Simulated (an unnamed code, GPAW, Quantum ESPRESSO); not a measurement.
# Bands by layer and vacuum level of the (100) face of fcc Ag (10-atom slab), part 5 of 9

Aim: the bands that angle-resolved photoemission would see on the (100) face of fcc Ag (10-atom slab), and the vacuum level.

From the literature, measured:
- Work function, bare Ag(001) substrate: 4.36 eV (photoemission secondary electron cut-off; sputtered and annealed single crystal in UHV). “Tunable Energy Level Alignment in the Multilayers of Carboxylic Acids on Silver”, 2022, arxiv:2204.02141.
- Work function, clean Ag(100) surface: 4.38 eV (synchrotron photoelectron spectroscopy, secondary electron cut-off; sputtered and annealed single crystal in UHV). “Robust Dipolar Layers between Organic Semiconductors and Silver for Energy-Level Alignment”, 2023, arxiv:2312.08233.
- Work function, clean Ag(100): 4.64 eV (photoelectric measurement; bulk silver surface, earlier work; Literature value quoted for comparison). Quoted in “Spatial inhomogeneity and temporal dynamics of a 2D electron gas in interaction with a 2D adatom gas”, 2016, arxiv:1610.05007.

unnamed code, Quantum ESPRESSO 7.5 and GPAW 26.7.0; DFT, PBEsol, plane-wave PAW, default files, scalar-relativistic (the session's first sound run).

So far, work function, upper face (eV): step 3 (relaxation, PBEsol) 4.39; step 4 (layer-resolved bands, DOS and potential, PBEsol) 4.38; step 5 (with spin–orbit coupling, PBEsol spin-orbit) 4.38; step 7 (Quantum ESPRESSO: planar potential) 4.40.

### Step 8. Projected DOS and spectra

Level of this step: DFT, PBEsol, plane waves, ultrasoft GBRV pseudopotentials, scalar-relativistic (Quantum ESPRESSO).

projwfc.x splits the states by atom and shell, which the spectra need, since each shell has its own cross section.

projwfc.in reads:

```
&projwfc
  prefix = 'pes'
  outdir = './tmp'
  filpdos = 'pes'
  ngauss = 0
  degauss = 0.01102
  DeltaE = 0.05
  Emin = -20.32
  Emax = 21.68
/
```

The run is started by

```console
$ OMP_NUM_THREADS=1 mpirun -n 8 projwfc.x -in projwfc.in > projwfc.out
```

The program printed:

```text
[banner, memory and clock lines left out]
Program PROJWFC v.7.5 starts

          URL

     ./tmp/pes.save/

     IMPORTANT: XC functional enforced from input :
     Exchange-correlation= PBESOL
                           (   1   4  10   8   0   0   0)
     Any further DFT definition will be discarded
     Please, verify this is what you really want

     negative rho (up, down):  2.667E-03 0.000E+00

     Gaussian broadening (read from input): ngauss,degauss=   0    0.011020

     Calling projwave ....
     one sub-group per band group will be used

     linear algebra parallelized on   4 procs

  Problem Sizes
  natomwfc =          130
  nx       =           65
  nbnd     =          106
  nkstot   =           55
  npwx     =         1011
  nkb      =          180

     Atomic states used for projection
     (read from pseudopotential files):

     state #   1: atom   1 (Ag ), wfc  1 (l=0 m= 1)
     state #   2: atom   1 (Ag ), wfc  2 (l=1 m= 1)
     state #   3: atom   1 (Ag ), wfc  2 (l=1 m= 2)
     state #   4: atom   1 (Ag ), wfc  2 (l=1 m= 3)
     state #   5: atom   1 (Ag ), wfc  3 (l=2 m= 1)
     state #   6: atom   1 (Ag ), wfc  3 (l=2 m= 2)
     state #   7: atom   1 (Ag ), wfc  3 (l=2 m= 3)
     state #   8: atom   1 (Ag ), wfc  3 (l=2 m= 4)
     state #   9: atom   1 (Ag ), wfc  3 (l=2 m= 5)
     state #  10: atom   1 (Ag ), wfc  4 (l=0 m= 1)
     state #  11: atom   1 (Ag ), wfc  5 (l=1 m= 1)
     state #  12: atom   1 (Ag ), wfc  5 (l=1 m= 2)
     state #  13: atom   1 (Ag ), wfc  5 (l=1 m= 3)
     state #  14: atom   2 (Ag ), wfc  1 (l=0 m= 1)
     state #  15: atom   2 (Ag ), wfc  2 (l=1 m= 1)
     state #  16: atom   2 (Ag ), wfc  2 (l=1 m= 2)
[...]
state # 123: atom  10 (Ag ), wfc  3 (l=2 m= 2)
     state # 124: atom  10 (Ag ), wfc  3 (l=2 m= 3)
     state # 125: atom  10 (Ag ), wfc  3 (l=2 m= 4)
     state # 126: atom  10 (Ag ), wfc  3 (l=2 m= 5)
     state # 127: atom  10 (Ag ), wfc  4 (l=0 m= 1)
     state # 128: atom  10 (Ag ), wfc  5 (l=1 m= 1)
     state # 129: atom  10 (Ag ), wfc  5 (l=1 m= 2)
     state # 130: atom  10 (Ag ), wfc  5 (l=1 m= 3)

 k =   0.0000000000  0.0000000000  0.0000000000
==== e(   1) =   -82.25439 eV ====
     psi = 0.442*[#  14]+0.442*[# 105]+0.021*[#  27]+0.021*[#  92]+0.014*[#  37]
          +0.014*[# 102]+0.011*[#  11]+0.011*[# 128]+0.004*[#  10]+0.004*[# 127]
          +0.003*[#  50]+0.003*[#  89]+0.002*[#  36]+0.002*[# 101]+0.001*[#  40]
          +0.001*[#  49]+0.001*[#  79]+0.001*[#  88]
    |psi|^2 = 1.000
==== e(   2) =   -82.25439 eV ====
     psi = 0.442*[#  14]+0.442*[# 105]+0.021*[#  27]+0.021*[#  92]+0.014*[#  37]
          +0.014*[# 102]+0.011*[#  11]+0.011*[# 128]+0.004*[#  10]+0.004*[# 127]
          +0.003*[#  50]+0.003*[#  89]+0.002*[#  36]+0.002*[# 101]+0.001*[#  40]
          +0.001*[#  49]+0.001*[#  79]+0.001*[#  88]
    |psi|^2 = 1.000
==== e(   3) =   -82.22670 eV ====
     psi = 0.319*[#  27]+0.319*[#  92]+0.119*[#  40]+0.119*[#  79]+0.019*[#  14]
          +0.019*[# 105]+0.014*[#  24]+0.014*[# 115]+0.009*[#  37]+0.009*[# 102]
          +0.006*[#  50]+0.006*[#  89]+0.004*[#  53]+0.004*[#  66]+0.003*[#  23]
          +0.003*[#  62]+0.003*[#  75]+0.003*[# 114]+0.003*[#  63]+0.003*[#  76]

    |psi|^2 = 1.000
==== e(   4) =   -82.22663 eV ====
     psi = 0.319*[#  27]+0.319*[#  92]+0.114*[#  40]+0.114*[#  79]+0.020*[#  14]
          +0.020*[# 105]+0.013*[#  24]+0.013*[# 115]+0.012*[#  63]+0.012*[#  76]
          +0.010*[#  50]+0.010*[#  89]+0.007*[#  37]+0.007*[# 102]+0.003*[#  23]
          +0.003*[# 114]+0.002*[#  53]+0.002*[#  66]
    |psi|^2 = 1.000
==== e(   5) =   -82.21222 eV ====
     psi = 0.322*[#  40]+0.322*[#  79]+0.122*[#  27]+0.122*[#  92]+0.021*[#  53]
          +0.021*[#  66]+0.011*[#  37]+0.011*[# 102]+0.010*[#  50]+0.010*[#  89]
          +0.004*[#  14]+0.004*[# 105]+0.004*[#  36]+0.004*[# 101]+0.002*[#  63]
          +0.002*[#  76]+0.002*[#  62]+0.002*[#  75]+0.001*[#  24]+0.001*[# 115]

    |psi|^2 = 1.000
==== e(   6) =   -82.21183 eV ====
     psi = 0.331*[#  40]+0.331*[#  79]+0.122*[#  27]+0.122*[#  92]+0.015*[#  63]
          +0.015*[#  76]+0.009*[#  37]+0.009*[# 102]+0.008*[#  53]+0.008*[#  66]
          +0.005*[#  50]+0.005*[#  89]+0.004*[#  14]+0.004*[# 105]+0.003*[#  36]
          +0.003*[# 101]+0.002*[#  49]+0.002*[#  88]+0.002*[#  24]+0.002*[# 115]

    |psi|^2 = 1.000
==== e(   7) =   -82.18902 eV ====
     psi = 0.431*[#  53]+0.431*[#  66]+0.024*[#  40]+0.024*[#  79]+0.020*[#  63]
          +0.020*[#  76]+0.018*[#  50]+0.018*[#  89]+0.005*[#  49]+0.005*[#  88]
          +0.002*[#  27]+0.002*[#  92]
    |psi|^2 = 1.000
==== e(   8) =   -82.17785 eV ====
     psi = 0.461*[#  53]+0.461*[#  66]+0.014*[#  40]+0.014*[#  79]+0.010*[#  63]
[...]
|psi|^2 = 1.000
==== e(   9) =   -81.93027 eV ====
     psi = 0.474*[#   1]+0.474*[# 118]+0.020*[#  24]+0.020*[# 115]+0.003*[#  23]
          +0.003*[# 114]
    |psi|^2 = 1.000
==== e(  10) =   -81.93027 eV ====
     psi = 0.474*[#   1]+0.474*[# 118]+0.020*[#  24]+0.020*[# 115]+0.003*[#  23]
          +0.003*[# 114]
    |psi|^2 = 1.000
==== e(  11) =   -45.79953 eV ====
     psi = 0.202*[#  15]+0.202*[# 106]+0.188*[#  28]+0.188*[#  93]+0.082*[#  41]
[...]
+0.002*[#  37]+0.002*[# 102]
    |psi|^2 = 1.000
==== e(  12) =   -45.79820 eV ====
     psi = 0.226*[#  15]+0.226*[# 106]+0.195*[#  28]+0.195*[#  93]+0.067*[#  41]
[...]
+0.002*[#  37]+0.002*[# 102]
    |psi|^2 = 1.000
==== e(  13) =   -45.75970 eV ====
     psi = 0.191*[#  54]+0.191*[#  67]+0.151*[#  15]+0.151*[# 106]+0.150*[#  41]
[...]
+0.001*[#  36]+0.001*[# 101]
    |psi|^2 = 1.000
==== e(  14) =   -45.74516 eV ====
     psi = 0.238*[#  41]+0.238*[#  80]+0.188*[#  15]+0.188*[# 106]+0.038*[#  54]
[...]
+0.002*[#  50]+0.002*[#  89]+0.002*[#  36]+0.002*[# 101]
    |psi|^2 = 1.000
==== e(  15) =   -45.71896 eV ====
     psi = 0.192*[#  16]+0.192*[#  17]+0.192*[# 107]+0.192*[# 108]+0.048*[#  29]
[...]
+0.001*[# 117]
    |psi|^2 = 1.000
==== e(  16) =   -45.71894 eV ====
     psi = 0.192*[#  16]+0.192*[#  17]+0.192*[# 107]+0.192*[# 108]+0.048*[#  29]
[...]
+0.001*[# 117]
    |psi|^2 = 1.000
[...]
+0.001*[# 117]
[...]
+0.001*[# 117]
[...]
+0.001*[#  49]+0.001*[#  88]+0.001*[#  63]+0.001*[#  76]
[...]
+0.024*[#  69]
[...]
+0.024*[#  69]
[...]
+0.007*[#  69]
[...]
+0.007*[#  69]
[...]
+0.001*[# 102]+0.001*[#   1]+0.001*[# 118]
[...]
+0.002*[#  24]+0.002*[# 115]
[...]
+0.003*[#  89]
[...]
+0.003*[#  62]+0.003*[#  75]
[...]
+0.003*[#  49]+0.003*[#  88]
[...]
+0.001*[# 128]
[...]
+0.001*[# 118]
[...]
+0.002*[#  57]+0.002*[#  70]+0.001*[#  62]+0.001*[#  75]
[...]
+0.002*[#  10]+0.002*[# 127]+0.002*[#  50]+0.002*[#  89]
[...]
+0.004*[# 101]+0.003*[#  62]+0.003*[#  75]
[...]
+0.001*[#  37]+0.001*[# 102]+0.001*[#  10]+0.001*[# 127]
[...]
+0.002*[#  53]+0.002*[#  66]
[...]
+0.109*[# 126]+0.045*[#  61]+0.045*[#  74]
[...]
+0.001*[#  93]+0.001*[#  54]+0.001*[#  67]
[...]
+0.001*[#  41]+0.001*[#  80]+0.001*[#  93]
[...]
+0.001*[#   5]+0.001*[# 122]
[...]
+0.001*[# 109]+0.001*[#  15]+0.001*[# 106]
[...]
+0.001*[#  36]+0.001*[# 101]
[...]
+0.002*[# 122]+0.001*[#  40]+0.001*[#  79]
[...]
k =   0.0000000000  0.0555555556  0.0000000000
[...]
+0.001*[#  26]+0.001*[# 116]+0.001*[# 117]
[...]
+0.002*[# 114]+0.002*[#  53]+0.002*[#  66]
[...]
+0.002*[#  37]+0.002*[# 102]
[...]
+0.002*[#  37]+0.002*[# 102]
[...]
+0.002*[#  36]+0.002*[# 101]
[...]
+0.001*[# 116]+0.001*[# 117]
[...]
+0.001*[#  38]+0.001*[#  39]+0.001*[# 103]+0.001*[# 104]
[...]
+0.001*[#   2]+0.001*[#  62]+0.001*[#  75]+0.001*[# 119]
[...]
+0.001*[#  51]+0.001*[#  52]+0.001*[#  90]+0.001*[#  91]
[...]
+0.001*[#  51]+0.001*[#  52]+0.001*[#  90]+0.001*[#  91]
[...]
+0.001*[#  64]+0.001*[#  65]+0.001*[#  77]+0.001*[#  78]
[...]
+0.002*[#  50]+0.002*[#  89]+0.001*[#  15]+0.001*[# 106]
[...]
psi = 0.487*[#   2]+0.487*[# 119]+0.010*[#  15]+0.010*[# 106]
[...]
psi = 0.487*[#   2]+0.487*[# 119]+0.010*[#  15]+0.010*[# 106]
[...]
+0.001*[# 124]
[...]
+0.001*[# 122]
[...]
+0.001*[# 117]
[...]
k =   0.0000000000  0.1111111111  0.0000000000
[...]
+0.001*[#  66]
[...]
+0.001*[#  92]
[...]
+0.001*[#  25]+0.001*[#  26]+0.001*[# 116]+0.001*[# 117]
[...]
+0.001*[#  25]+0.001*[#  26]+0.001*[# 116]+0.001*[# 117]
[...]
+0.001*[# 102]
[...]
p
[... cut ...]
83]+0.002*[# 105]+0.002*[# 115]
          +0.001*[#  18]+0.001*[# 109]+0.001*[#   9]+0.001*[# 126]
[...]
k =   0.4444444444  0.5000000000  0.0000000000
[...]
psi = 0.493*[#  14]+0.493*[# 105]+0.006*[#  23]+0.006*[# 114]
[...]
psi = 0.493*[#  14]+0.493*[# 105]+0.006*[#  23]+0.006*[# 114]
[...]
psi = 0.493*[#  27]+0.493*[#  92]+0.006*[#  36]+0.006*[# 101]
[...]
psi = 0.493*[#  27]+0.493*[#  92]+0.006*[#  36]+0.006*[# 101]
[...]
psi = 0.493*[#  40]+0.493*[#  79]+0.006*[#  49]+0.006*[#  88]
[...]
psi = 0.493*[#  40]+0.493*[#  79]+0.006*[#  49]+0.006*[#  88]
[...]
psi = 0.493*[#  53]+0.493*[#  66]+0.006*[#  62]+0.006*[#  75]
[...]
psi = 0.493*[#  53]+0.493*[#  66]+0.006*[#  62]+0.006*[#  75]
[...]
psi = 0.493*[#   1]+0.493*[# 118]+0.006*[#  10]+0.006*[# 127]
[...]
psi = 0.493*[#   1]+0.493*[# 118]+0.006*[#  10]+0.006*[# 127]
[...]
+0.001*[#  24]+0.001*[# 115]
[...]
+0.001*[#  24]+0.001*[# 115]
[...]
+0.003*[#  28]+0.003*[#  93]+0.002*[#  54]+0.002*[#  67]
[...]
+0.003*[#  28]+0.003*[#  93]+0.002*[#  54]+0.002*[#  67]
[...]
+0.001*[#  41]+0.001*[#  80]+0.001*[# 102]+0.001*[# 106]
[...]
+0.001*[#  41]+0.001*[#  80]+0.001*[# 102]+0.001*[# 106]
[...]
+0.002*[#  15]+0.002*[# 106]
[...]
+0.002*[#  15]+0.002*[# 106]
[...]
+0.002*[#  89]
[...]
+0.002*[#  89]
[...]
+0.005*[#  95]+0.001*[#  28]+0.001*[#  93]
[...]
+0.005*[#  95]+0.001*[#  28]+0.001*[#  93]
[...]
+0.002*[#  63]+0.002*[#  76]
[...]
+0.002*[#  63]+0.002*[#  76]
[...]
+0.002*[#  17]+0.002*[# 107]+0.002*[# 108]
[...]
+0.002*[#  17]+0.002*[# 107]+0.002*[# 108]
[...]
+0.002*[#  17]+0.002*[# 107]+0.002*[# 108]
[...]
+0.002*[#  17]+0.002*[# 107]+0.002*[# 108]
[...]
psi = 0.498*[#   2]+0.498*[# 119]+0.002*[#  11]+0.002*[# 128]
[...]
psi = 0.498*[#   2]+0.498*[# 119]+0.002*[#  11]+0.002*[# 128]
[...]
+0.002*[# 127]+0.002*[# 128]
[...]
+0.002*[# 127]+0.002*[# 128]
[...]
+0.002*[#  76]+0.001*[#  24]+0.001*[# 115]
[...]
+0.002*[#  76]+0.001*[#  24]+0.001*[# 115]
    |psi|^2 = 0.999
==== e(  45) =     3.42073 eV ====
     psi = 0.062*[#  45]+0.062*[#  46]+0.062*[#  84]+0.062*[#  85]+0.058*[#  32]
[...]
|psi|^2 = 0.999
==== e(  46) =     3.42073 eV ====
     psi = 0.062*[#  45]+0.062*[#  46]+0.062*[#  84]+0.062*[#  85]+0.058*[#  32]
[...]
|psi|^2 = 0.999
==== e(  47) =     3.50441 eV ====
     psi = 0.089*[#  32]+0.089*[#  33]+0.089*[#  97]+0.089*[#  98]+0.067*[#  19]
[...]
|psi|^2 = 0.999
==== e(  48) =     3.50442 eV ====
     psi = 0.089*[#  32]+0.089*[#  33]+0.089*[#  97]+0.089*[#  98]+0.067*[#  19]
[...]
|psi|^2 = 0.999
==== e(  49) =     3.63368 eV ====
     psi = 0.132*[#  22]+0.132*[# 113]+0.092*[#  61]+0.092*[#  74]+0.060*[#  48]
[...]
|psi|^2 = 1.000
==== e(  50) =     3.63368 eV ====
     psi = 0.132*[#  22]+0.132*[# 113]+0.092*[#  61]+0.092*[#  74]+0.060*[#  48]
[...]
|psi|^2 = 1.000
==== e(  51) =     3.76508 eV ====
     psi = 0.087*[#  58]+0.087*[#  59]+0.087*[#  71]+0.087*[#  72]+0.075*[#  19]
[...]
+0.023*[#  98]+0.014*[#  61]+0.014*[#  74]+0.010*[#  45]+0.010*[#  46]
          +0.010*[#  84]+0.010*[#  85]+0.010*[#   9]+0.010*[# 126]+0.006*[#  35]
          +0.006*[# 100]+0.005*[#  18]+0.005*[# 109]+0.004*[#  48]+0.004*[#  87]
          +0.003*[#  22]+0.003*[# 113]+0.003*[#  51]+0.003*[#  52]+0.003*[#  90]
          +0.003*[#  91]+0.002*[#  38]+0.002*[#  39]+0.002*[# 103]+0.002*[# 104]
          +0.001*[#  12]+0.001*[#  13]+0.001*[# 129]+0.001*[# 130]
    |psi|^2 = 0.999
==== e(  52) =     3.76508 eV ====
     psi = 0.087*[#  58]+0.087*[#  59]+0.087*[#  71]+0.087*[#  72]+0.075*[#  19]
          +0.075*[#  20]+0.075*[# 110]+0.075*[# 111]+0.025*[#   6]+0.025*[#   7]
          +0.025*[# 123]+0.025*[# 124]+0.023*[#  32]+0.023*[#  33]+0.023*[#  97]
          +0.023*[#  98]+0.014*[#  61]+0.014*[#  74]+0.010*[#  45]+0.010*[#  46]
          +0.010*[#  84]+0.0
```

This step gave:

```yaml
share_of_occupied_states_in_no_projected_shell: 8.00e-4 of the occupied states in the window
dos_at_the_fermi_level: 2.605 states/eV/cell
```

(Continued in part 6 of 9.)

[Logs are printed without paths, hosts, clocks, repeated set-up lines and the standing remarks that a program may print on its own settings, such as how far it seeks lower states.]

[Hosts, paths, dates, database ids (printed as entryN), source tags and the programs' standing remarks are cut or masked in the printed files.]

[Maps of the electrostatic potential energy from the unnamed code leave out the sawtooth potential of an applied field or a dipole correction, so their vacuum need not be flat; work functions include it.]
